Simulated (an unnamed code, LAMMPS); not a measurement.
# Settings and their price: Fe33Al30Si37 (at. %) with crystalline order left by the classical run (82 atoms)

Density of this cell: 3.51 g/cm³. The cell holds 82 atoms: 27 Fe, 25 Al and 30 Si. Cell: a = 11.271 Å, b = 11.271 Å, c = 11.271 Å, α = 90.0°, β = 90.0°, γ = 90.0°. 82 atoms (27 Fe, 25 Al, 30 Si) placed at random at 3.59 g/cm³, melted at 2000 K for 10 ps at fixed volume with the MEAM Al-Si-Mg-Cu-Fe potential (Jelinek et al., Phys. Rev. B 85, 245102 (2012)). Quenched from 2000 K to 300 K at 50 K/ps and zero pressure, held 5 ps.

Geometry: as built.

Reference run: Kohn-Sham DFT, PBE, PAW (set soft_2), plane waves (unnamed code), cutoff 420 eV, Γ point, fermi-dirac smearing of 0.05 eV, spin polarised, started with 27 parallel moments, ending at 43.7 μB in the cell.

* r.m.s. force component: 0.8216 eV/Å
* pressure: -0.3951 GPa
* spacing of highest filled and lowest empty level: 0.0371 eV
* SCF cycles: 49
* time: 13 min on 4 threads of Arm Neoverse N1, shared host

Q: Estimate how much each variant changes the results, and its time and memory.
- cutoff 300 eV
- functional revPBE
- cutoff 600 eV
- functional RPBE

Differences are against the plane-wave reference (Kohn-Sham DFT, PBE, PAW (set soft_2), plane waves), whose r.m.s. force component is 0.822 eV/Å. Energies are set beside the reference only for runs with its functional, potentials and electron count. The program adds a Pulay correction for the finite basis to its stress, so pressure follows the cutoff otherwise than in a code without one. Times are for 4 threads of Arm Neoverse N1, shared host. The reference's time includes Bader charges and grids, which some other runs skip.

```csv
run,"Δ force, r.m.s. (meV/Å)",share of r.m.s. force (%),Δ energy (meV/atom),Δ pressure (GPa),cycles,time,host memory (GiB),moment (μB)
reference,-,-,-,-,49,13 min,3.4,43.7
cutoff 300 eV,44.2,5.38,150,0.774,48,2.8 min,2.2,44.1
functional revPBE,58.5,7.12,-,1.65,55,4.8 min,3.4,44.3
cutoff 600 eV,0.31,0.0378,-1.20,-0.0023,51,6.5 min,5.4,43.8
functional RPBE,80.1,9.75,-,2.23,49,4.1 min,3.4,44.5
```

Among the changes of functional, dispersion, potentials or spin set against this reference, functional RPBE moves the forces most, by 80 meV/Å r.m.s. (9.7 %). Among numerical settings the force difference runs from 0.31 meV/Å (cutoff 600 eV) to 44 meV/Å (cutoff 300 eV). The run was spin polarised, started with 27 parallel moments, ending at 43.7 μB in the cell; that starting order needn't be the real material's, and it bears on forces, charges and levels.

[Logs are printed without paths, hosts, clocks, repeated set-up lines and the standing remarks that a program may print on its own settings, such as how far it seeks lower states.]

[Hosts, paths, dates, database ids (printed as entryN), source tags and the programs' standing remarks are cut or masked in the printed files.]
